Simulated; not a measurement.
# Sn_Zn (+2) in a 72-atom cell of ZnO (P6_3mc), part 2 of 2

Aim: the structure, spin and electronic states of Sn_Zn in ZnO (P6_3mc) with charge +2. The model is a cell of 72 host atoms with 1 Zn taken out and 1 Sn put in.

Plane-wave PAW DFT, r2SCAN; relaxation and single points of a defect supercell at fixed charge in a uniform background.

So far: The structure; Relaxing the atoms, r2SCAN.

**3. Single point**

Level of this step: plane-wave PAW DFT, r2SCAN; single point of a charged defect supercell on the structure relaxed with r2SCAN; PAW set soft_1.

The relaxed structure is kept and the sampling changed to a 2×2×2 shifted mesh. This run also reports how far each state near the gap is spread.

The sampling is now a 2×2×2 shifted mesh.

The input, qp2.point/input.yaml:

```yaml
crystal:
  checkpoint: "../qp2.relax.run"
  host: checkpoint
total_charge: 2
basis:
  ecutwfc: 500
  xc_grid: 2
hamiltonian:
  xc: r2scan
  pseudopotentials: { kind: paw, paw: { folder: soft_1 } }
kpoints:
  mp_grid: { grid: [2, 2, 2], shift: [0.5, 0.5, 0.5] }
scf:
  occupations: { method: fermi_dirac, width: 0.01 }
  max_iter: 100
output:
  forces: true
  eigenvalues: true
  charged_corrections:
    epsilon: [5.3, 5.3, 5.34]
    static_epsilon: [10.07, 10.07, 10.93]
    defect_position: [0.444444, 0.555556, 0.500209]
  eigenstates: { localisation: true }
  populations: true
  band_densities: [{ bands: [v1, v1] }, { bands: [c1, c1] }]
  write_density: true
  write_potential: true
  volumetric_format: npy
checkpoint:
  read: "../qp2.relax.run"
  write: "../qp2.point.run"
  compress: false
  write_wavefunctions: false
  write_every: 100000
```

Launch:

```bash
$ dft run input.yaml --threads 4 --pin off --max-ram 15073MiB --backend cpu --events-out ev --progress --plain --runs-dir out
```

Numbers of over 12 decimals in the logs are rounded to 6 here.

Output:

```text
[...]
crystal.checkpoint: the structure is that of <dir>, a `relax` run, at its step 5: its result, under r2scan at a charge of 2 e; 72 atoms read, 0 with a starting moment; crystal.structure_sha256 for this input is
[...]
Crystal: 72 atoms, lattice volume = 850.248 Å³
Basis set: ecut = 500 eV, 21561 PW (Γ), exchange–correlation on 144×144×160 points (8 copies of the dense FFT grid, shifted against one another)
Bands: 396, of which v1, the nominal top of the filled ones, is band 324 counted from 1 (323 counted from 0)
Symmetry: 1 space group operations
[...]
k-points: 4 of 8 (time reversal used)
[...]
Stability of the state it starts from, as read at its close in the unpolarized treatment: not read negative (Ritz values of 1 − χ₀K, real part plus size of imaginary part, from 1.1 to 1.3, by its mixing steps under no symmetry)
[...]
SCF iter   7: F=-142946.615973 eV  HF=-142946.615973 eV  |F-HF|=4.60e-8  |Δ(HF+E_count)|=   4.66e-9  Δρ=3.15e-6  dr2=6.62e-8  dr2_τ=5.75e-9  ethr=1.54e-11  ⟨swp⟩=9.5  Hψ=12408  notcnv=0
SCF 1 converged in 7 iterations: F = -142946.615973 eV  dr2 = 6.62e-8
[...]
SCF converged after 7 iterations
Free energy (F): -142946.615973 eV
[...]
Internal energy: -142946.615973 eV  (E = F + TS)
E sigma→0 (E₀):  -142946.615973 eV
Fermi energy:    7.991380 eV
[...]
--- Forces (eV/Å), atoms counted from 1 ---
  atom   1  Zn    -0.01278569     0.00909271     0.01419562
  atom   2  Zn     0.00967627    -0.00782646     0.00759533
  [... 8 atoms left out ...]
  atom  11  O      0.01509590     0.03525321    -0.00589585
  [... 1 atom left out ...]
  atom  13  Zn    -0.00550181     0.00531722     0.00339883
  [... 21 atoms left out ...]
  atom  35  O     -0.00306436     0.00137970    -0.00267382
  atom  36  O     -0.00216618     0.00284412     0.01681362
  [... 1 atom left out ...]
  atom  38  Sn    -0.00405583     0.00019631    -0.00518755
  [... 1 atom left out ...]
  atom  40  O      0.00635531    -0.00426638    -0.01946284
  [... 2 atoms left out ...]
  atom  43  O     -0.02073860    -0.03037332    -0.00747144
  [... 1 atom left out ...]
  atom  45  Zn    -0.00748868    -0.00045747     0.00383562
  atom  46  Zn     0.00642176    -0.00259116     0.00767551
  [... 23 atoms left out ...]
  atom  70  Zn     0.01599041    -0.00158143     0.01653320
  [... 2 atoms left out ...]
  max |Σ_I F_I| component: 1.58e-2 eV/Å
[...]
F Makov-Payne    = n/a  (the rows are of the electrons' constant alone; dft place-levels tells what screens the charge)
[...]
--- Band table (eV) ---
[...]
[... further k-points left out ...]
--- Löwdin populations: 72 sites ---
  site symbol       q [e]
     0     Zn     10.5066
     1     Zn     10.5120
  [... 8 atoms left out ...]
    10      O      7.0882
  [... 1 atom left out ...]
    12     Zn     10.5108
  [... 21 atoms left out ...]
    34      O      7.0887
    35      O      7.2914
  [... 1 atom left out ...]
    37     Sn     12.3457
  [... 1 atom left out ...]
    39      O      7.0901
  [... 2 atoms left out ...]
    42      O      7.0882
  [... 1 atom left out ...]
    44     Zn     10.5108
    45     Zn     10.5086
  [... 23 atoms left out ...]
    69     Zn     10.5080
  [... 2 atoms left out ...]
  spilling = 0.008834 (of n_electrons = 648.000000)
--- Band densities, each state counted as filled ---
  window                                       electrons  max residual (eV)  cut levels
  bands: [v1, v1]                               2.000000             1.8e-9           0
  bands: [c1, c1]                               2.000000             1.4e-4           0
```

Elapsed: 3.4 min, on 4 threads of Arm Neoverse V1, shared host; peak memory 7.4 GiB; 13 min of CPU time.

Under r2SCAN at a 2×2×2 shifted mesh the largest force component on this structure is 0.04 eV/Å.

States next to the filling edge at the first k-point, on the run's own zero (eigenstates.tsv). The participation number counts the atoms that a state is spread over, of 72; bands count from 0.

```
spin  band  energy (eV)  occupation  participation  largest share on  share
both   318        6.675        2.00           49.1                O4   0.05
both   319        6.742        2.00           48.5               O23   0.04
both   320        6.754        2.00           46.8               O31   0.04
both   321        6.768        2.00           48.2               O39   0.04
both   322        6.894        2.00           52.6               O20   0.03
both   323        6.990        2.00           45.4               O55   0.04
both   324        9.318        0.00           22.9              Sn38   0.14
both   325       10.131        0.00           48.9              Sn38   0.07
both   326       10.612        0.00           58.8               O19   0.03
both   327       10.759        0.00           58.4              Zn34   0.04
both   328       11.281        0.00           55.8               O55   0.03
```

Under r2SCAN at the first k-point of a 2×2×2 shifted mesh, the highest filled state is spread over 45 of 72 atoms, and the lowest empty one, 2.33 eV above it, is spread over 23 of 72 atoms.

Löwdin populations of the atoms near the centre, and their excess over far atoms of the same element, which can also hold differences between inequivalent host sites (the log counts sites from 0):

| atom | distance from the centre (Å) | electrons | excess |
| --- | --- | --- | --- |
| Sn38 | 0.03 | 12.346 | - |
| O40 | 1.95 | 7.090 | -0.214 |
| O43 | 1.97 | 7.088 | -0.216 |
| O35 | 1.98 | 7.089 | -0.216 |
| O11 | 1.98 | 7.088 | -0.216 |
| O36 | 3.15 | 7.291 | -0.013 |
| Zn45 | 3.30 | 10.511 | -0.001 |
| Zn13 | 3.31 | 10.511 | -0.001 |

Smooth density of the highest filled band in the ac plane at fractional y = 0.556, through the centre, with atoms of Zn and O and Sn within 0.45 Å of it.

Ten steps, logarithmic in the rise over the least value, from '0' (0.00 Å⁻³) to '9' (0.10 Å⁻³), each cell a mean:
```
137851232125641233137852233
200001233100000233200001344
100000122100000122100001232
000000000000000000000000000
000000000000000000000000000
000010000000000000000010010
024442000012221000134542000
135652100023431000136652000
012221000011110000122221000
000000000000000000000000000
001100000000000000001100000
025520000000000000013530000
013310000000000000002430111
000000000000000000000000111
000000000000000000000000010
000000000000000000000000000
000000000000000000000000011
111121111111121011111121121
246663111146663111246663111
258874100246663100257874100
133232000122121000133232000
000000000000000000000000000
013321000012321000013321000
148972111137862011148973111
```
Columns run along a (9.7 Å), rows up along c (10.4 Å). Atoms in or near the plane, at fractional coordinates: Zn at (0.11, 0.00), O at (0.11, 0.19), Zn at (0.10, 0.50), O at (0.11, 0.69), Zn at (0.44, 0.00), O at (0.44, 0.20), Sn at (0.44, 0.50), O at (0.44, 0.69), Zn at (0.78, 0.00), O at (0.78, 0.19), Zn at (0.79, 0.50), O at (0.78, 0.69).

Smooth density of the lowest empty band in the ac plane at fractional y = 0.556, through the centre, with atoms of Zn and O and Sn within 0.45 Å of it.

Ten steps, logarithmic in the rise over the least value, from '0' (-0.01 Å⁻³) to '9' (0.18 Å⁻³), each cell a mean:
```
444444444444444444444444444
444444444444444444444444444
444444444444444444444444444
444444444444444444444444444
444444444455554444444444444
444444444455554444444444444
445554444446654444445554444
445764444459974444457654444
444554444458974444445544444
444444455554445554444444444
444444455665566654444444444
445544445664056544444544444
444444444564455544444544444
444444444467765444444444444
444444444456665444444444444
444444444455555444444444444
444444444444444444444444444
444444444445544444444444444
445654444447764444446654444
445654444445654444446654444
444444444444544444444444444
444444444444444444444444444
444444444444444444444444444
444444444444544444444544444
```
Columns run along a (9.7 Å), rows up along c (10.4 Å). Atoms in or near the plane, at fractional coordinates: Zn at (0.11, 0.00), O at (0.11, 0.19), Zn at (0.10, 0.50), O at (0.11, 0.69), Zn at (0.44, 0.00), O at (0.44, 0.20), Sn at (0.44, 0.50), O at (0.44, 0.69), Zn at (0.78, 0.00), O at (0.78, 0.19), Zn at (0.79, 0.50), O at (0.78, 0.69).

Valence density in the ac plane at fractional y = 0.556, through the centre, with atoms of Zn and O and Sn within 0.45 Å of it. It is the smooth field of the valence electrons, not physical close to the nuclei.

Ten steps, logarithmic in the rise over the least value, from '0' (0 e/Å³) to '9' (30 e/Å³), each cell a mean:
```
137852111137852111137852111
112321111112211111112321111
000000000000000000000000000
000000000000000000000000000
000000000000000000000000000
112321111012221011112321111
135642100135642101135642111
136652100136652000146652100
024431000124431000124431000
012210000012221000012210000
135531000135542000014641000
159951001257763100137973100
147841111246763111126862111
112311111124431111112321111
000000000000100000000000000
000000000000000000000000000
000000000000100000000000000
112321111123321111112321111
135642111136652111135642111
146652100136652100136652100
024431000023431000024431000
012210000012210000012210000
024531000025531000024531000
148962000148972100148962100
```
Columns run along a (9.7 Å), rows up along c (10.4 Å). Atoms in or near the plane, at fractional coordinates: Zn at (0.11, 0.00), O at (0.11, 0.19), Zn at (0.10, 0.50), O at (0.11, 0.69), Zn at (0.44, 0.00), O at (0.44, 0.20), Sn at (0.44, 0.50), O at (0.44, 0.69), Zn at (0.78, 0.00), O at (0.78, 0.19), Zn at (0.79, 0.50), O at (0.78, 0.69).

From the caveats of place-levels on the r2SCAN run of this state at a 2×2×2 shifted mesh, each cut to its opening words:

- charge +2: it parts from the run at its places by a charge that spreads by about 2.2 Å along one vector (1.5 Å or more is wide), by its potential at epsilon [5.3, 5.3, [...]
- charge +2: its displacements don't fall off away from the defect: farther atoms stand 0.019 Å off the host's places

**4. Results**

```
charge                                                                 : +2
total moment                                                           : none, the run has no spin polarisation
energy gained in the first finished relaxation of this state as set up : 1.69 eV, from the randomly displaced start
largest displacement from the ideal sites                              : 0.12 Å
neighbours of Sn38                                                     : O 1.97, O 1.97, O 1.97, O 1.98, O 3.12, Zn 3.31, Zn 3.31, Zn 3.31, Zn 3.32, Zn 3.32, Zn 3.32, Zn 3.32, Zn 3.32, Zn 3.32 Å
move of Sn38 off its site                                              : 0.02 Å
highest filled state at the first k-point                              : spread over 45 of 72 atoms
lowest empty state at the first k-point                                : 2.33 eV above it, spread over 23 of 72 atoms
```

**Reading.** At charge +2 the cell relaxes by 1.69 eV from its start (a figure that depends in part on that start) in its first finished relaxation; after the last one (r2SCAN) atoms stand up to 0.12 Å from the ideal sites; at the first k-point the highest filled state is spread over 45 of 72 atoms and the lowest empty one lies 2.33 eV above it. place-levels (r2SCAN) holds charge +2 at 0 μB, and puts (+2/+1) at 1.34 eV above the valence top, with a gap of 1.23 eV. The energy fell by 1.687 eV from the randomly displaced start; against the sites as typed, Zn9 ends farthest off, by 0.12 Å, once the mean shift is taken out. Against a neutral run at the same places, place-levels reads the difference in charge as wide (2.22 Å where it is widest against the cell, wide from 1.46 Å); the carrier so read can be that of either run. Limits: r2SCAN makes the gap too small and tends to spread out bound carriers; spin–orbit coupling, which can matter with heavy atoms, is left out.

[Logs are printed without paths, hosts, clocks, repeated set-up lines and the standing remarks that a program may print on its own settings, such as how far it seeks lower states.]

[Hosts, paths, dates, database ids (printed as entryN), source tags and the programs' standing remarks are cut or masked in the printed files.]

[A defect's name tells the site on which it was built; relaxed atoms can leave that site.]

[For some hosts the program warned that the k-mesh of the response run may be too coarse for force constants and the static dielectric constant; such warnings are not shown here.]
